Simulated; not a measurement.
# Angle-resolved view of the (100) face of fcc Cu (8-atom slab), part 3 of 3

Wanted: the bands by layer, the work function or ionisation potential, and valence spectra of the (100) face of fcc Cu (8-atom slab).

From the literature, measured:
- Work function, clean Cu(100) surface: 4.65 eV (UPS (He I) secondary electron cut-off, normal emission; single crystal cleaned by Ar+ bombardment and annealing in UHV). “Self-assembly of the chiral donor-acceptor molecule DCzDCN on Cu(100)”, 2023, arxiv:2310.19534.
- Work function, bare Cu(100) surface: 4.73 eV (clean single crystal surface, literature value; cited literature value, quoted in passing; measurement method and temperature not given). Quoted in “Contrasting Mechanisms for Photodissociation of Methyl Halides Adsorbed on Thin Films of C6H6 and C6F6”, 2021, arxiv:2101.10381.

DFT, PBEsol, plane-wave PAW, scalar-relativistic; PAW set soft_1.

So far, work function, upper face (eV): step 3 (relaxing the atoms) 4.65; step 4 (bands by layer) 4.66.

## Step 5: Z+1 stand-in on atom 1

System of this step: ZnCu31. The cell holds 32 atoms: 1 Zn and 31 Cu. Cell: a = 5.112 Å, b = 7.230 Å, c = 25.652 Å, α = 90.0°, β = 90.0°, γ = 135.0°. It derives from Cu. Regions: L1, 4 atoms (1 Zn and 3 Cu); L2, 4 atoms (4 Cu); L3, 4 atoms (4 Cu); mid, 8 atoms (8 Cu); rest, 12 atoms (12 Cu). Vacuum lies along c.

An atom with a screened core hole acts much like the next element, so total energies with that element on different sites give core-level shifts. The cell is repeated 2×2×1 to part the stand-in from its images.

input.yaml

```yaml
crystal:
  lattice:
    - [5.112382028, 0.0, 0.0]
    - [-5.112382028, 5.112382028, 0.0]
    - [0.0, 0.0, 25.6525]
  atoms:
    - { symbol: Zn, position: [0.5, 0.5, 0.7371123442] }
    - { symbol: Cu, position: [0.5, 1.0, 0.7371123442] }
    - { symbol: Cu, position: [1.0, 0.5, 0.7371123442] }
    - { symbol: Cu, position: [1.0, 1.0, 0.7371123442] }
    - { symbol: Cu, position: [0.5, 0.25, 0.6712716597] }
    - { symbol: Cu, position: [0.5, 0.75, 0.6712716597] }
    - { symbol: Cu, position: [1.0, 0.25, 0.6712716597] }
    - { symbol: Cu, position: [1.0, 0.75, 0.6712716597] }
    - { symbol: Cu, position: [0.5, 0.5, 0.6030306178] }
    - { symbol: Cu, position: [0.5, 1.0, 0.6030306178] }
    - { symbol: Cu, position: [1.0, 0.5, 0.6030306178] }
    - { symbol: Cu, position: [1.0, 1.0, 0.6030306178] }
    - { symbol: Cu, position: [0.5, 0.25, 0.535230484] }
    - { symbol: Cu, position: [0.5, 0.75, 0.535230484] }
    - { symbol: Cu, position: [1.0, 0.25, 0.535230484] }
    - { symbol: Cu, position: [1.0, 0.75, 0.535230484] }
    - { symbol: Cu, position: [0.5, 0.5, 0.464769516] }
    - { symbol: Cu, position: [0.5, 1.0, 0.464769516] }
    - { symbol: Cu, position: [1.0, 0.5, 0.464769516] }
    - { symbol: Cu, position: [1.0, 1.0, 0.464769516] }
    - { symbol: Cu, position: [0.5, 0.25, 0.3969693822] }
    - { symbol: Cu, position: [0.5, 0.75, 0.3969693822] }
    - { symbol: Cu, position: [1.0, 0.25, 0.3969693822] }
    - { symbol: Cu, position: [1.0, 0.75, 0.3969693822] }
    - { symbol: Cu, position: [0.5, 0.5, 0.3287283403] }
    - { symbol: Cu, position: [0.5, 1.0, 0.3287283403] }
    - { symbol: Cu, position: [1.0, 0.5, 0.3287283403] }
    - { symbol: Cu, position: [1.0, 1.0, 0.3287283403] }
    - { symbol: Cu, position: [0.5, 0.25, 0.2628876558] }
    - { symbol: Cu, position: [0.5, 0.75, 0.2628876558] }
    - { symbol: Cu, position: [1.0, 0.25, 0.2628876558] }
    - { symbol: Cu, position: [1.0, 0.75, 0.2628876558] }
kpoints:
  mp_grid: { grid: [10, 10, 1] }
scf:
  occupations: { method: fermi_dirac, width: 0.05 }
  n_extra_bands: 10
hamiltonian:
  xc: pbesol
  pseudopotentials: { kind: paw, paw: { folder: soft_1 }, xc_functional: pbe }
output:
  forces: true
  write_potential: true
  volumetric_format: []
efield:
  axis: 3
  dipole_correction: true
```

Launch:

```console
> dft run input.yaml --threads 8 --pin off --max-ram 22528MiB --backend cpu --events-out ev --progress --plain --runs-dir out
```

Numbers of over 12 decimals in the logs are rounded to 6 here.

What it wrote:

```text
[...]
Crystal: 32 atoms, lattice volume = 670.465 Å³
Basis set: ecut = 420 eV, 13093 PW (Γ), exchange–correlation on 72×100×360 points (8 copies of the dense FFT grid, shifted against one another)
Bands: 311, of which v1, the nominal top of the filled ones, is band 301 counted from 1 (300 counted from 0)
Symmetry: 8 space group operations
[...]
k-points: 21 of 100
[...]
SCF iter   1: F=—  HF=-207559.811828 eV  |F-HF|=—  |Δ(HF+E_count)|=         —  Δρ=2.10e-1  dr2=1.76e2  ethr=3.10e-3  p=0.000 e·Å  D=2.23e-6 V/Å  ΔV_dip=-0.00 eV  dr2_dipole=2.67e-1  V_vac-E_F(+/−)=4.39/4.39 eV  ⟨swp⟩=6.2  Hψ=27067  notcnv=0
efield: sawtooth ramp at fractional position 0.9500 (placed from the atoms, in the widest stretch of the axis that holds none; the zero of the levels goes with the place), width 0.1000; the density the first Hamiltonian is built on has a dipole p = 0.000 e·Å; the dipole correction subtracts the counter field D = 2.23e-6 V/Å, which shifts the + side's vacuum level by -0.00 eV against the − side's; the planar-averaged density in the ramp window peaks in size at 3.4e-5 e/Å³
[...]
SCF iter   2: F=—  HF=-207780.950227 eV  |F-HF|=—  |Δ(HF+E_count)|=    2.21e2  Δρ=4.38e-1  dr2=7.91e2  ethr=3.10e-3  p=0.072 e·Å  D=1.95e-2 V/Å  ΔV_dip=-0.50 eV  dr2_dipole=3.97e0  V_vac-E_F(+/−)=1.59/2.09 eV  ⟨swp⟩=4.0  Hψ=24186  notcnv=0  defer=3  recentre
[...]
SCF iter  15: F=-207527.627472 eV  HF=-207527.627472 eV  |F-HF|=4.32e-8  |Δ(HF+E_count)|=   9.92e-8  Δρ=2.56e-6  dr2=5.22e-8  ethr=1.66e-11  p=0.016 e·Å  D=4.24e-3 V/Å  ΔV_dip=-0.11 eV  dr2_dipole=2.40e-9  V_vac-E_F(+/−)=4.55/4.65 eV  ⟨swp⟩=11.5  Hψ=49417  notcnv=0
WARN: efield: at this solve's end the planar-averaged density reaches 2.63e-5 e/Å³ inside the ramp window [0.9110, 0.0890] (bound 1e-5 e/Å³), and -1.38e-5 e/Å³ on another of its planes; by the running means of the window's planes the mean density over a ramp is at most 1.72e-5 e/Å³, which is held to the bound (the quickstart, § The vacuum guard, A window that rings); the window's nearer edge stands 4.46 Å from this s [...]
SCF 1 converged in 15 iterations: F = -207527.627472 eV  dr2 = 5.22e-8
[...]
SCF converged after 15 iterations
Free energy (F): -207527.627472 eV
[...]
Internal energy: -207527.542734 eV  (E = F + TS)
E sigma→0 (E₀):  -207527.585103 eV
Entropy (-TS):   -0.084739 eV (-2.648 meV/atom)
Fermi energy:    7.127569 eV
Dipole field:    D = 0.004279 V/Å  (p = 0.015853 e·Å, saw-weighted, corrected)
Work function:   Φ+ = 4.5455 eV   Φ− = 4.6553 eV
Levels:          The Fermi level and band energies are counted from a zero that moves with the ramp; work functions are not
Vacuum region:   at the solve's end the planar-averaged density reaches 2.63e-5 e/Å³ inside the ramp window [0.9110, 0.0890] (bound 1e-5 e/Å³), and -1.38e-5 e/Å³ on another of its planes; by the running means of the window's planes the mean density over a ramp is at most 1.72e-5 e/Å³, which is held to the bound (the quickstart, § The vacuum guard, A window that rings)
[...]
--- Forces (eV/Å), atoms counted from 1 ---
  atom   1  Zn     0.00000000     0.00000000     0.50619176
  atom   2  Cu    -0.00000000    -0.00000000     0.04340340
  atom   3  Cu     0.00000000     0.00000000     0.03510390
  atom   4  Cu     0.00000000     0.00000000     0.03510390
  atom   5  Cu     0.08994906    -0.08994906    -0.14082156
  atom   6  Cu    -0.08994906     0.08994906    -0.14082156
  atom   7  Cu    -0.08994906    -0.08994906    -0.14082156
  atom   8  Cu     0.08994906     0.08994906    -0.14082156
  atom   9  Cu    -0.00000000     0.00000000    -0.00013708
  atom  10  Cu    -0.00000000     0.00000000    -0.04327494
  atom  11  Cu     0.00000000     0.00000000     0.03874982
  atom  12  Cu    -0.00000000     0.00000000     0.03874982
  atom  13  Cu    -0.00116147     0.00116147    -0.26844945
  atom  14  Cu     0.00116147    -0.00116147    -0.26844945
  atom  15  Cu     0.00116147     0.00116147    -0.26844945
  atom  16  Cu    -0.00116147    -0.00116147    -0.26844945
  atom  17  Cu    -0.00000000     0.00000000     0.26081958
  atom  18  Cu    -0.00000000    -0.00000000     0.25006462
  atom  19  Cu     0.00000000     0.00000000     0.27681291
  atom  20  Cu    -0.00000000     0.00000000     0.27681291
  atom  21  Cu    -0.00339543     0.00339543    -0.00820918
  atom  22  Cu     0.00339543    -0.00339543    -0.00820918
  atom  23  Cu     0.00339543     0.00339543    -0.00820918
  atom  24  Cu    -0.00339543    -0.00339543    -0.00820918
  atom  25  Cu     0.00000000     0.00000000    -0.01392319
  atom  26  Cu     0.00000000     0.00000000    -0.00520206
  atom  27  Cu     0.00000000     0.00000000    -0.00222122
  atom  28  Cu     0.00000000     0.00000000    -0.00222122
  atom  29  Cu    -0.00027810     0.00027810    -0.00621306
  atom  30  Cu     0.00027810    -0.00027810    -0.00621306
  atom  31  Cu     0.00027810     0.00027810    -0.00621306
  atom  32  Cu    -0.00027810    -0.00027810    -0.00621306
  max |Σ_I F_I| component: 5.99e-5 eV/Å
--- Band table (eV; the first three rows and the last of 21) ---
  k-point 0: bands = [... 297 lower, 6.6108, 6.6108, 6.6934, 6.6934, 6.7069, 6.7128, 6.7959, 6.7959, ... 6 higher]
  k-point 1: bands = [... 297 lower, 6.6108, 6.6548, 6.7058, 6.7335, 6.7445, 6.8443, 7.1038, 7.2984, ... 6 higher]
  k-point 2: bands = [... 297 lower, 6.8504, 6.8774, 6.8932, 6.9079, 7.0162, 7.0529, 7.4174, 7.7470, ... 6 higher]
  k-point 20: bands = [... 297 lower, 6.2999, 6.3379, 6.3379, 7.0745, 7.1734, 7.1734, 7.1792, 8.2492, ... 6 higher]
```

Wall time 2.2 min (8 threads of AMD EPYC 7B13 (Zen 3), shared host); peak memory 9.4 GiB.

This step gave:

| Property | Result |
| --- | --- |
| free energy | -207527.6275 eV |
| energy at zero smearing | -207527.5851 eV |
| smearing term TS | 0.08474 eV |
| Fermi energy | 7.128 eV |
| symmetry operations | 8 |

## Step 6: Z+1 stand-in on atom 5

System of this step: ZnCu31. The cell holds 32 atoms: 31 Cu and 1 Zn. Cell: a = 5.112 Å, b = 7.230 Å, c = 25.652 Å, α = 90.0°, β = 90.0°, γ = 135.0°. It derives from Cu. Regions: L1, 4 atoms (4 Cu); L2, 4 atoms (1 Zn and 3 Cu); L3, 4 atoms (4 Cu); mid, 8 atoms (8 Cu); rest, 12 atoms (12 Cu). Vacuum lies along c.

The same swap on atom 5.

Changes to input.yaml since step 5:

```diff
@@ -6,3 +6,3 @@
   atoms:
-    - { symbol: Zn, position: [0.5, 0.5, 0.7371123442] }
+    - { symbol: Cu, position: [0.5, 0.5, 0.7371123442] }
     - { symbol: Cu, position: [0.5, 1.0, 0.7371123442] }
@@ -10,3 +10,3 @@
     - { symbol: Cu, position: [1.0, 1.0, 0.7371123442] }
-    - { symbol: Cu, position: [0.5, 0.25, 0.6712716597] }
+    - { symbol: Zn, position: [0.5, 0.25, 0.6712716597] }
     - { symbol: Cu, position: [0.5, 0.75, 0.6712716597] }
```

What it wrote:

```text
[...]
Crystal: 32 atoms, lattice volume = 670.465 Å³
Basis set: ecut = 420 eV, 13093 PW (Γ), exchange–correlation on 72×100×360 points (8 copies of the dense FFT grid, shifted against one another)
Bands: 311, of which v1, the nominal top of the filled ones, is band 301 counted from 1 (300 counted from 0)
Symmetry: 8 space group operations
[...]
k-point 0: bands = [... 297 lower, 6.5474, 6.5876, 6.6093, 6.6689, 6.6689, 6.7322, 6.7768, 6.7790, ... 6 higher]
  k-point 1: bands = [... 297 lower, 6.5906, 6.6473, 6.6585, 6.7075, 6.7924, 6.8266, 7.0866, 7.2366, ... 6 higher]
  k-point 2: bands = [... 297 lower, 6.8245, 6.8526, 6.8688, 6.9025, 7.0281, 7.1343, 7.4000, 7.7117, ... 6 higher]
  k-point 20: bands = [... 297 lower, 6.2572, 6.3015, 6.3334, 7.0983, 7.1099, 7.1099, 7.1712, 8.2389, ... 6 higher]
[key lines of the parts left out:]
SCF converged after 15 iterations
Free energy (F): -207527.328230 eV
Fermi energy:    7.109238 eV
Dipole field:    D = 0.001178 V/Å  (p = 0.004364 e·Å, saw-weighted, corrected)
Work function:   Φ+ = 4.6313 eV   Φ− = 4.6616 eV
```

Run time: 2.4 min. Hardware: 8 threads; peak memory 9.4 GiB.

Numbers from this step:

- free energy: -207527.3282 eV
- energy at zero smearing: -207527.2840 eV
- smearing term TS: 0.08848 eV
- Fermi energy: 7.109 eV

## Step 7: Z+1 stand-in on atom 9

System of this step: ZnCu31. The cell holds 32 atoms: 31 Cu and 1 Zn. Its edges and angles: a = 5.112 Å, b = 7.230 Å, c = 25.652 Å, α = 90.0°, β = 90.0°, γ = 135.0°. It derives from Cu. Regions: L1, 4 atoms (4 Cu); L2, 4 atoms (4 Cu); L3, 4 atoms (1 Zn and 3 Cu); mid, 8 atoms (8 Cu); rest, 12 atoms (12 Cu). Vacuum lies along c.

The same swap on atom 9.

Changes to input.yaml since step 6:

```diff
@@ -10,3 +10,3 @@
     - { symbol: Cu, position: [1.0, 1.0, 0.7371123442] }
-    - { symbol: Zn, position: [0.5, 0.25, 0.6712716597] }
+    - { symbol: Cu, position: [0.5, 0.25, 0.6712716597] }
     - { symbol: Cu, position: [0.5, 0.75, 0.6712716597] }
@@ -14,3 +14,3 @@
     - { symbol: Cu, position: [1.0, 0.75, 0.6712716597] }
-    - { symbol: Cu, position: [0.5, 0.5, 0.6030306178] }
+    - { symbol: Zn, position: [0.5, 0.5, 0.6030306178] }
     - { symbol: Cu, position: [0.5, 1.0, 0.6030306178] }
```

What it wrote:

```text
[...]
Crystal: 32 atoms, lattice volume = 670.465 Å³
Basis set: ecut = 420 eV, 13093 PW (Γ), exchange–correlation on 72×100×360 points (8 copies of the dense FFT grid, shifted against one another)
Bands: 311, of which v1, the nominal top of the filled ones, is band 301 counted from 1 (300 counted from 0)
Symmetry: 8 space group operations
[...]
k-point 0: bands = [... 297 lower, 6.5445, 6.5669, 6.5963, 6.6212, 6.7683, 6.7683, 6.9308, 6.9308, ... 6 higher]
  k-point 1: bands = [... 297 lower, 6.6026, 6.6132, 6.6192, 6.6761, 6.8201, 7.0299, 7.0818, 7.2996, ... 6 higher]
  k-point 2: bands = [... 297 lower, 6.8216, 6.8333, 6.8628, 6.9273, 7.0202, 7.3261, 7.3940, 7.7696, ... 6 higher]
  k-point 20: bands = [... 297 lower, 6.2500, 6.3030, 6.3030, 7.0710, 7.1335, 7.1335, 7.1368, 8.2809, ... 6 higher]
[key lines of the parts left out:]
SCF converged after 14 iterations
Free energy (F): -207527.354272 eV
Fermi energy:    7.104791 eV
Dipole field:    D = 0.000591 V/Å  (p = 0.002189 e·Å, saw-weighted, corrected)
Work function:   Φ+ = 4.6467 eV   Φ− = 4.6618 eV
```

Run time: 2.1 min. Hardware: 8 threads; peak memory 9.4 GiB; 17 min of CPU time.

Numbers from this step:

```
free energy             : -207527.3543 eV
energy at zero smearing : -207527.3106 eV
smearing term TS        : 0.08739 eV
Fermi energy            : 7.105 eV
```

## Step 8: Z+1 stand-in on atom 13

System of this step: ZnCu31. The cell holds 32 atoms: 31 Cu and 1 Zn. Its edges and angles: a = 5.112 Å, b = 7.230 Å, c = 25.652 Å, α = 90.0°, β = 90.0°, γ = 135.0°. It derives from Cu. Regions: L1, 4 atoms (4 Cu); L2, 4 atoms (4 Cu); L3, 4 atoms (4 Cu); mid, 8 atoms (1 Zn and 7 Cu); rest, 12 atoms (12 Cu). Vacuum lies along c.

The same swap on atom 13.

Changes to input.yaml since step 7:

```diff
@@ -14,3 +14,3 @@
     - { symbol: Cu, position: [1.0, 0.75, 0.6712716597] }
-    - { symbol: Zn, position: [0.5, 0.5, 0.6030306178] }
+    - { symbol: Cu, position: [0.5, 0.5, 0.6030306178] }
     - { symbol: Cu, position: [0.5, 1.0, 0.6030306178] }
@@ -18,3 +18,3 @@
     - { symbol: Cu, position: [1.0, 1.0, 0.6030306178] }
-    - { symbol: Cu, position: [0.5, 0.25, 0.535230484] }
+    - { symbol: Zn, position: [0.5, 0.25, 0.535230484] }
     - { symbol: Cu, position: [0.5, 0.75, 0.535230484] }
```

What it wrote:

```text
[...]
Crystal: 32 atoms, lattice volume = 670.465 Å³
Basis set: ecut = 420 eV, 13093 PW (Γ), exchange–correlation on 72×100×360 points (8 copies of the dense FFT grid, shifted against one another)
Bands: 311, of which v1, the nominal top of the filled ones, is band 301 counted from 1 (300 counted from 0)
Symmetry: 8 space group operations
[...]
k-point 0: bands = [... 297 lower, 6.5399, 6.5399, 6.7264, 6.7264, 6.7524, 6.7550, 6.9774, 6.9775, ... 6 higher]
  k-point 1: bands = [... 297 lower, 6.5526, 6.6114, 6.6417, 6.7867, 6.8112, 7.0748, 7.0757, 7.1542, ... 6 higher]
  k-point 2: bands = [... 297 lower, 6.7123, 6.8038, 6.9011, 6.9794, 7.0049, 7.3720, 7.3852, 7.6853, ... 6 higher]
  k-point 20: bands = [... 297 lower, 6.2713, 6.2726, 6.2967, 7.0795, 7.1154, 7.1154, 7.1524, 8.2406, ... 6 higher]
[key lines of the parts left out:]
SCF converged after 14 iterations
Free energy (F): -207527.364568 eV
Fermi energy:    7.101962 eV
Dipole field:    D = -0.000112 V/Å  (p = -0.000414 e·Å, saw-weighted, corrected)
Work function:   Φ+ = 4.6622 eV   Φ− = 4.6593 eV
```

It took 2.2 min on 8 threads; peak memory 9.4 GiB; 17 min of CPU time.

Numbers from this step:

```yaml
free_energy: -207527.3646 eV
energy_at_zero_smearing: -207527.3195 eV
smearing_term_ts: 0.09023 eV
fermi_energy: 7.102 eV
```

## Step 9: Shifts from the Z+1 runs

An atom with a screened core hole acts like the next element, so the difference of two such total energies is the shift between the two sites; positive is more bound. Shifts count from the last listed atom of each element.

| atom | region | replaced by | shell meant | free energy (eV) | shift (eV) |
| --- | --- | --- | --- | --- | --- |
| Cu1 | layer 1 | Zn | 2p | -207527.627 | -0.26 |
| Cu5 | layer 2 | Zn | 2p | -207527.328 | +0.04 |
| Cu9 | layer 3 | Zn | 2p | -207527.354 | +0.01 |
| Cu13 | middle | Zn | 2p | -207527.365 | +0.00 |

The stand-in's nearest image is 5.1 Å away. The method gives no absolute levels and the same shift for every shell of an atom.

## Step 10: Outcome

| Property | Result |
| --- | --- |
| work function | 4.66 eV |
| Cu 3d centre of the filled part above −10 eV, from the plotted curve, middle | -2.92 eV |
| Cu 3d centre of the filled part above −10 eV, from the plotted curve, layer 1 | -2.46 eV |
| Cu 3d centre of the filled part above −10 eV, from the plotted curve, layer 3 | -2.96 eV |
| Cu core shifts among the listed atoms, from the last listed one | -0.26 to +0.04 eV |

In words: The Fermi level of the (100) face of fcc Cu (8-atom slab) lies 4.66 eV below the vacuum. Only the strongest levels a point were stored, too few to count surface states. Core shifts by the Z+1 route: Cu -0.26 to +0.04 eV. Among the sites run, the most bound Cu 2p level is that of Cu5 (layer 2), bonded to 12 Cu; the least bound, 0.30 eV shallower, that of Cu1 (layer 1), bonded to 8 Cu. At 21.2 eV the valence spectrum has its highest listed peak within 10.8 eV at 1.9 eV (Cu 3d). At 1486.7 eV the valence spectrum has its highest listed peak within 10.9 eV at 1.9 eV (Cu 3d). The shell named is the one with most of the intensity, cross sections included, not always the one with most states there. In the main run, from 1486.7 eV towards hard X-rays the Cu 4s share grows by 48 points, as its cross section falls more slowly with photon energy than those of the shells it gains on. Against experiment, the work function is 4.66 eV here and 4.65 eV measured (“Self-assembly of the chiral donor-acceptor molecule DCzDCN on Cu(100)”, 2023, arxiv:2310.19534), alike to 0.05 eV. Papers on this face give 4.65 to 4.73 eV, so a single measurement carries that much doubt. Small or evenly spaced maxima in the DOS and spectra can be ripples of the k-mesh or the slab's few quantum-well levels. The slab's own atoms span 12.2 Å, so bulk bands appear as a few quantum-well levels, and states of the two faces can mix. The program warns of density or levels in the vacuum in some of these runs, so vacuum levels and energy differences can be a little off.

[Logs are printed without paths, hosts, clocks, repeated set-up lines and the standing remarks that a program may print on its own settings, such as how far it seeks lower states.]

[Hosts, paths, dates, database ids (printed as entryN), source tags and the programs' standing remarks are cut or masked in the printed files.]

[Maps of the electrostatic potential energy from the program leave out the sawtooth potential of an applied field or a dipole correction, so their vacuum need not be flat; work functions include it.]
